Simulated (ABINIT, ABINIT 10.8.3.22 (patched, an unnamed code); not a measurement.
# K2S (Fm-3m): bands and cutoff in G0W0 with ABINIT

Wanted: a converged G0W0 gap of K2S (Fm-3m), or an estimate of the limit.

Main program and level: ABINIT 10.8.3.22 (patched build); PBE and many-body steps on it, plane waves.

## Step 1: The structure

The structure is cubic, space group Fm-3m (No. 225). Conventional cell: a = 7.391 Å, b = 7.391 Å, c = 7.391 Å, α = 90.00°, β = 90.00°, γ = 90.00°. Nearest to K lie 4 S at 3.20 Å. S has 8 K at 3.20 Å nearest. Farther neighbours and most contacts between anions are not listed.

As a file:

```cif
data_structure
_symmetry_space_group_name_H-M 'Fm-3m'
_symmetry_Int_Tables_number 225
_cell_length_a 7.3910
_cell_length_b 7.3910
_cell_length_c 7.3910
_cell_angle_alpha 90.000
_cell_angle_beta 90.000
_cell_angle_gamma 90.000
_cell_volume 403.75
loop_
_atom_site_label
_atom_site_type_symbol
_atom_site_symmetry_multiplicity
_atom_site_Wyckoff_symbol
_atom_site_fract_x
_atom_site_fract_y
_atom_site_fract_z
_atom_site_occupancy
K1 K 8 c 0.25000 0.75000 0.75000 1
S1 S 4 a 0.00000 0.00000 0.00000 1
```

The cell and positions come from the Crystallography Open Database and are kept as given unless a step says otherwise.

## Step 2: Empty states on the mesh, 2×2×2 mesh, 192 bands

This step: ABINIT 10.8.3.22 (patched build); DFT, PBE, plane waves, norm-conserving pseudopotentials.

The sums over transitions need many empty states on a uniform mesh; this step solves for them.

File run.abi:

```
acell 3*1.0 Angstrom
rprim 
  -0.000000000000 3.695500000000 3.695500000000
  3.695500000000 -0.000000000000 3.695500000000
  3.695500000000 3.695500000000 -0.000000000000
ntypat 2
znucl 19 16
natom 3
typat 1 1 2
xred 
  0.250000000000 0.250000000000 0.250000000000
  0.750000000000 0.750000000000 0.750000000000
  0.000000000000 0.000000000000 0.000000000000
pp_dirpath "pseudos"
pseudos "K.upf, S.upf"
ecut 33
ngkpt 2 2 2
nshiftk 1
shiftk 0 0 0
kptopt 1
chksymbreak 0
iscf -2
irdden 1
istwfk *1
nband 192
nbdbuf 16
tolwfr 1e-09
nstep 60
prtvol 0
indata_prefix "in"
outdata_prefix "out"
tmpdata_prefix "tmp"
```

On the command line:

```bash
> abinit run.abi > log
```

Numbers of over 12 decimals in the logs are rounded to 6 here.

Output:

```text
.Version 10.8.3.22 of ABINIT. v10.8.2 released Aug 2026.

 Symmetries : space group Fm -3 m (#225); Bravais cF (face-center cubic)
[... echo of the input left out ...]
== DATASET  1 ==================================================================
-   mpi_nproc: 1, omp_nthreads: -1 (-1 if OMP is not activated)

--- !DatasetInfo
iteration_state: {dtset: 1, }
dimensions: {natom: 3, nkpt: 3, mband: 192, nsppol: 1, nspinor: 1, nspden: 1, mpw: 6218, }
cutoff_energies: {ecut:  33.0, pawecutdg:  -1.0, }
[...]
2.81876    2.84835    2.84835    2.84835    2.87367    2.87367    2.87367    2.88379
   2.88379    2.93826    2.93826    2.93941    2.93941    2.93941    3.04714    3.05226
 prteigrs : prtvol=0 or 1, do not print more k-points.

== END DATASET(S) ==============================================================
================================================================================

 -outvars: echo values of variables after computation  --------
            nband         192
             nkpt           3
          spgroup         225
 [... the other variables as echoed above ...]

 Calculation completed.
```

Elapsed: 1.8 min, on 1 MPI rank of Arm Neoverse V2, shared host; peak memory 0.14 GiB.

Numbers from this step:

```
gap                                                           : 2.395 eV
k of the valence top                                          : 0.5, 0.5, 0
k of the conduction bottom                                    : 0, 0, 0
least direct gap                                              : 2.597 eV
k points computed                                             : 3
lowest point of the top converged band, above the valence top : 73.9178 eV
```

On this mesh the gap is 2.395 eV.

The density comes from a self-consistent run that is not shown.

## Step 3: Screening, 2×2×2 mesh, 32 bands, screening to 62.6 eV

The RPA dielectric matrix is built and inverted for each q.

This step: RPA screening on PBE, plane waves, norm-conserving pseudopotentials.

run.abi, as its differences from that of step 2:

```diff
@@ -21,10 +21,11 @@
 chksymbreak 0
-iscf -2
-irdden 1
 istwfk *1
-nband 192
-nbdbuf 16
-tolwfr 1e-09
-nstep 60
-prtvol 0
+occopt 1
+irdwfk 1
+optdriver 3
+nband 32
+ecuteps 2.3
+inclvkb 2
+awtr 1
+symchi 1
 indata_prefix "in"
```

On the command line:

```bash
> abinit run.abi > log
```

Output:

```text
.Version 10.8.3.22 of ABINIT. v10.8.2 released Aug 2026.

 Symmetries : space group Fm -3 m (#225); Bravais cF (face-center cubic)
[... echo of the input left out ...]
== DATASET  1 ==================================================================
-   mpi_nproc: 1, omp_nthreads: -1 (-1 if OMP is not activated)

--- !DatasetInfo
iteration_state: {dtset: 1, }
dimensions: {natom: 3, nkpt: 3, mband: 32, nsppol: 1, nspinor: 1, nspden: 1, mpw: 6218, }
cutoff_energies: {ecut:  33.0, pawecutdg:  -1.0, }
electrons: {nelect:   2.40000000E+01, charge:   0.00000000E+00, occopt:   1.00000000E+00, tsmear:   1.00000000E-02, }

 SCREENING: Calculation of the susceptibility and dielectric matrices

 Based on a program developped by R.W. Godby, V. Olevano, G. Onida, and L. Reining.
 Incorporated in ABINIT by V. Olevano, G.-M. Rignanese, and M. Torrent.
.Using double precision arithmetic ; gwpc =  8

[... cell and pseudopotentials left out ...]
--------------------------------------------------------------------------------

 ==== K-mesh for the wavefunctions ====
 Number of points in the irreducible wedge :     3
[... list of points left out ...]
 Together with 48 symmetry operations and time-reversal symmetry
 yields     8 points in the full Brillouin Zone.

 ==== Q-mesh for the screening function ====
 Number of points in the irreducible wedge :     3
[... list of points left out ...]
 Together with 48 symmetry operations and time-reversal symmetry
 yields     8 points in the full Brillouin Zone.

 setmesh: FFT mesh size selected  =    32x   32x   32
          total number of points  =        32768

 vcoul_init : cutoff-mode = AUXILIARY_FUNCTION
 q-points for optical limit:   1
     1)      0.000010    0.000020    0.000030

- screening: taking advantage of time-reversal symmetry
- Maximum band index for partially occupied states nbvw = 12
- Remaining bands to be divided among processors   nbcw = 20
- Number of bands treated by each node ~20

 Number of electrons calculated from density =   24.0000; Expected =   24.0000
 average of density, n =  0.035234
 r_s =    1.8923
 omega_plasma =   18.1067 [eV]

 calculating chi0 at frequencies [eV] :
  1    0.000000E+00    0.000000E+00
  2    0.000000E+00    1.810665E+01

--------------------------------------------------------------------------------
  q-point number  1        q = ( 0.000000, 0.000000, 0.000000) [r.l.u.]
--------------------------------------------------------------------------------
[... chi0 elements left out ...]
 For q-point:  0.000010 0.000020 0.000030
  dielectric constant =   3.3757
  dielectric constant without local fields =   4.1447

  Average fulfillment of the sum rule on Im[epsilon] for q-point    1 :     33.91  [%]
[... wings left out ...]
  q-point number  2        q = ( 0.500000, 0.000000, 0.000000) [r.l.u.]
--------------------------------------------------------------------------------
[... chi0 elements left out ...]
  Average fulfillment of the sum rule on Im[epsilon] for q-point    2 :     47.78  [%]

 [... 1 further q-points ...]
```

Run time: 4.2 s. Hardware: 1 MPI rank; peak memory 0.21 GiB.

Numbers from this step:

```
ε∞ with local fields, on this mesh, along the program's q direction : 3.376
the same without local fields                                       : 4.145
plasma frequency                                                    : 18.11 eV
plane waves in the screening matrix                                 : 113
```

Local fields lower ε∞ by 19 %. On a Γ-centred mesh this coarse the value itself is usually too large, while a short band sum pulls it down.

## Step 4: 32 bands, 62.6 eV

The self-energy is evaluated for the states that the input lists, and the levels follow from it, in one-shot runs by the linearised quasiparticle equation.

This step: G0W0 on PBE, plane waves, norm-conserving pseudopotentials.

run.abi, as its differences from that of step 3:

```diff
@@ -24,8 +24,17 @@
 irdwfk 1
-optdriver 3
+optdriver 4
 nband 32
+gwcalctyp 0
+ecutsigx 33
+symsigma 1
+nkptgw 2
+kptgw 
+  0.5000000000 0.5000000000 0.0000000000
+  0.0000000000 0.0000000000 0.0000000000
+bdgw 
+  11 14
+  10 15
 ecuteps 2.3
-inclvkb 2
-awtr 1
-symchi 1
+irdscr 1
+ppmodel 1
 indata_prefix "in"
```

On the command line:

```bash
> abinit run.abi > log
```

Output:

```text
.Version 10.8.3.22 of ABINIT. v10.8.2 released Aug 2026.

 Symmetries : space group Fm -3 m (#225); Bravais cF (face-center cubic)
[... echo of the input left out ...]
== DATASET  1 ==================================================================
-   mpi_nproc: 1, omp_nthreads: -1 (-1 if OMP is not activated)

--- !DatasetInfo
iteration_state: {dtset: 1, }
dimensions: {natom: 3, nkpt: 3, mband: 32, nsppol: 1, nspinor: 1, nspden: 1, mpw: 6218, }
cutoff_energies: {ecut:  33.0, pawecutdg:  -1.0, }
electrons: {nelect:   2.40000000E+01, charge:   0.00000000E+00, occopt:   1.00000000E+00, tsmear:   1.00000000E-02, }

 SIGMA: Calculation of the GW corrections

 Based on a program developped by R.W. Godby, V. Olevano, G. Onida, and L. Reining.
 Incorporated in ABINIT by V. Olevano, G.-M. Rignanese, and M. Torrent.
.Using double precision arithmetic ; gwpc =  8

[... cell and pseudopotentials left out ...]
--------------------------------------------------------------------------------

 ==== K-mesh for the wavefunctions ====
 Number of points in the irreducible wedge :     3
[... list of points left out ...]
 Together with 48 symmetry operations and time-reversal symmetry
 yields     8 points in the full Brillouin Zone.

 ==== Q-mesh for screening function ====
 Number of points in the irreducible wedge :     3
[... list of points left out ...]
 Together with 48 symmetry operations and time-reversal symmetry
 yields     8 points in the full Brillouin Zone.

 vcoul_init : cutoff-mode = AUXILIARY_FUNCTION
 q-points for optical limit:   1
     1)      0.000010    0.000020    0.000030
 setmesh: FFT mesh size selected  =    54x   54x   54
          total number of points  =       157464

 Number of electrons calculated from density =   24.0000; Expected =   24.0000
 average of density, n =  0.035234
 r_s =    1.8923
 omega_plasma =   18.1067 [eV]

 === KS Band Gaps ===
  >>>> For spin  1
   Minimum direct gap =   2.5968 [eV], located at k-point      :   0.0000  0.0000  0.0000
   Fundamental gap    =   2.3953 [eV], Top of valence bands at :   0.5000  0.5000  0.0000
                                       Bottom of conduction at :   0.0000  0.0000  0.0000
 SIGMA fundamental parameters:
 PLASMON POLE MODEL  1
 number of plane-waves for SigmaX                 6183
 number of plane-waves for SigmaC and W            113
 number of plane-waves for wavefunctions          6183
 number of bands                                    32
 number of independent spin polarizations            1
 number of spinorial components                      1
 number of k-points in IBZ                           3
 number of q-points in IBZ                           3
 number of symmetry operations                      48
 number of k-points in BZ                            8
 number of q-points in BZ                            8
 number of frequencies for dSigma/dE                 9
 frequency step for dSigma/dE [eV]                0.25
 number of omega for Sigma on real axis              0
 max omega for Sigma on real axis  [eV]           0.00
 zcut for avoiding poles [eV]                     0.10

 EPSILON^-1 parameters (SCR file):
 dimension of the eps^-1 matrix on file            113
 dimension of the eps^-1 matrix used               113
 number of plane-waves for wavefunctions          6183
 number of bands                                    32
 number of q-points in IBZ                           3
 number of frequencies                               2
 number of real frequencies                          1
 number of imag frequencies                          1

 matrix elements of self-energy operator (all in [eV])

 Perturbative Calculation

--- !SelfEnergy_ee
iteration_state: {dtset: 1, }
kpoint     : [   0.500,    0.500,    0.000, ]
spin       : 1
KS_gap     :    3.516
QP_gap     :    4.787
Delta_QP_KS:    1.271
data: !SigmaeeData |
     Band     E0 <VxcDFT>   SigX SigC(E0)      Z dSigC/dE  Sig(E)    E-E0       E
       11   1.680 -12.042 -15.038   2.624   0.799  -0.252 -12.339  -0.296   1.384
       12   1.680 -12.042 -15.038   2.624   0.799  -0.252 -12.339  -0.296   1.384
       13   5.196  -5.893  -2.507  -2.245   0.854  -0.171  -4.918   0.975   6.171
       14   6.983  -8.456  -3.827  -2.246   0.851  -0.174  -6.427   2.029   9.012

--- !SelfEnergy_ee
iteration_state: {dtset: 1, }
kpoint     : [   0.000,    0.000,    0.000, ]
spin       : 1
KS_gap     :    2.597
QP_gap     :    3.822
Delta_QP_KS:    1.226
data: !SigmaeeData |
     Band     E0 <VxcDFT>   SigX SigC(E0)      Z dSigC/dE  Sig(E)    E-E0       E
       10   1.479 -11.640 -14.598   2.583   0.798  -0.253 -11.939  -0.299   1.180
       11   1.479 -11.640 -14.598   2.583   0.798  -0.253 -11.939  -0.299   1.180
       12   1.479 -11.640 -14.598   2.583   0.798  -0.253 -11.939  -0.299   1.180
       13   4.075  -6.259  -2.801  -2.369   0.851  -0.175  -5.332   0.927   5.002
       14   7.147  -8.988  -4.067  -2.205   0.850  -0.177  -6.680   2.308   9.455
       15   7.147  -8.988  -4.067  -2.205   0.850  -0.177  -6.680   2.308   9.455

== END DATASET(S) ==============================================================
================================================================================

 -outvars: echo values of variables after computation  --------
           etotal      0.0000000000E+00
            nband          32
             nkpt           3
          spgroup         225
 [... the other variables as echoed above ...]

 Calculation completed.
```

Run time: 3.6 s. Hardware: 1 MPI rank; peak memory 0.25 GiB.

Numbers from this step:

```
G0W0 gap on the points computed              : 3.618 eV
starting gap on the mesh                     : 2.395 eV
k of the valence top                         : 0.5, 0.5, 0
k of the conduction bottom                   : 0, 0, 0
Z at the valence top                         : 0.799
Z at the conduction bottom                   : 0.851
least direct G0W0 gap on the computed points : 3.822 eV
```

The gap on the mesh goes from 2.40 eV to 3.62 eV, a correction of +1.22 eV.

## Step 5: Screening, 2×2×2 mesh, 78 bands, screening to 114.3 eV

This step: RPA screening on PBE, plane waves, norm-conserving pseudopotentials.

run.abi, as its differences from that of step 4:

```diff
@@ -24,17 +24,8 @@
 irdwfk 1
-optdriver 4
-nband 32
-gwcalctyp 0
-ecutsigx 33
-symsigma 1
-nkptgw 2
-kptgw 
-  0.5000000000 0.5000000000 0.0000000000
-  0.0000000000 0.0000000000 0.0000000000
-bdgw 
-  11 14
-  10 15
-ecuteps 2.3
-irdscr 1
-ppmodel 1
+optdriver 3
+nband 78
+ecuteps 4.2
+inclvkb 2
+awtr 1
+symchi 1
 indata_prefix "in"
```

On the command line:

```bash
> abinit run.abi > log
```

Output:

```text
.Version 10.8.3.22 of ABINIT. v10.8.2 released Aug 2026.

 Symmetries : space group Fm -3 m (#225); Bravais cF (face-center cubic)
[... echo of the input left out ...]
== DATASET  1 ==================================================================
-   mpi_nproc: 1, omp_nthreads: -1 (-1 if OMP is not activated)

--- !DatasetInfo
iteration_state: {dtset: 1, }
dimensions: {natom: 3, nkpt: 3, mband: 78, nsppol: 1, nspinor: 1, nspden: 1, mpw: 6218, }
cutoff_energies: {ecut:  33.0, pawecutdg:  -1.0, }
electrons: {nelect:   2.40000000E+01, charge:   0.00000000E+00, occopt:   1.00000000E+00, tsmear:   1.00000000E-02, }

 SCREENING: Calculation of the susceptibility and dielectric matrices

 Based on a program developped by R.W. Godby, V. Olevano, G. Onida, and L. Reining.
 Incorporated in ABINIT by V. Olevano, G.-M. Rignanese, and M. Torrent.
.Using double precision arithmetic ; gwpc =  8

[... cell and pseudopotentials left out ...]
--------------------------------------------------------------------------------

 ==== K-mesh for the wavefunctions ====
 Number of points in the irreducible wedge :     3
[... list of points left out ...]
 Together with 48 symmetry operations and time-reversal symmetry
 yields     8 points in the full Brillouin Zone.

 ==== Q-mesh for the screening function ====
 Number of points in the irreducible wedge :     3
[... list of points left out ...]
 Together with 48 symmetry operations and time-reversal symmetry
 yields     8 points in the full Brillouin Zone.

 setmesh: FFT mesh size selected  =    36x   36x   36
          total number of points  =        46656

 vcoul_init : cutoff-mode = AUXILIARY_FUNCTION
 q-points for optical limit:   1
     1)      0.000010    0.000020    0.000030

- screening: taking advantage of time-reversal symmetry
- Maximum band index for partially occupied states nbvw = 12
- Remaining bands to be divided among processors   nbcw = 66
- Number of bands treated by each node ~66

 Number of electrons calculated from density =   24.0000; Expected =   24.0000
 average of density, n =  0.035234
 r_s =    1.8923
 omega_plasma =   18.1067 [eV]

 calculating chi0 at frequencies [eV] :
  1    0.000000E+00    0.000000E+00
  2    0.000000E+00    1.810665E+01

--------------------------------------------------------------------------------
  q-point number  1        q = ( 0.000000, 0.000000, 0.000000) [r.l.u.]
--------------------------------------------------------------------------------
[... chi0 elements left out ...]
 For q-point:  0.000010 0.000020 0.000030
  dielectric constant =   3.4050
  dielectric constant without local fields =   4.1721

  Average fulfillment of the sum rule on Im[epsilon] for q-point    1 :     57.35  [%]
[... wings left out ...]
  q-point number  2        q = ( 0.500000, 0.000000, 0.000000) [r.l.u.]
--------------------------------------------------------------------------------
[... chi0 elements left out ...]
  Average fulfillment of the sum rule on Im[epsilon] for q-point    2 :     64.40  [%]

 [... 1 further q-points ...]
```

Run time: 12 s. Hardware: 1 MPI rank; peak memory 0.29 GiB.

Numbers from this step:

```
ε∞ with local fields, on this mesh, along the program's q direction : 3.405
the same without local fields                                       : 4.172
plasma frequency                                                    : 18.11 eV
plane waves in the screening matrix                                 : 283
```

[end of part 1 of 2]

[Paths, hosts, dates, memory and timing lines, banners, echoed tables and standing remarks are left out of the program output.]

[Logs are printed without paths, hosts, clocks, repeated set-up lines and the standing remarks that a program may print on its own settings, such as how far it seeks lower states.]

[Runs of the session that timed out or met a known fault of the program may be left out.]

[Hosts, paths, dates, database ids (printed as entryN), source tags and the programs' standing remarks are cut or masked in the printed files.]

[G0W0 gaps are taken among the corrected bands and points alone; a level outside them can change the order at an edge.]

[Where the unnamed code stands beside ABINIT at settings called matched, ABINIT's density can come from a denser mesh and the files from another edition; pairs whose starting gaps differed by over 0.03 eV were left out, so agreement reads better than it is.]
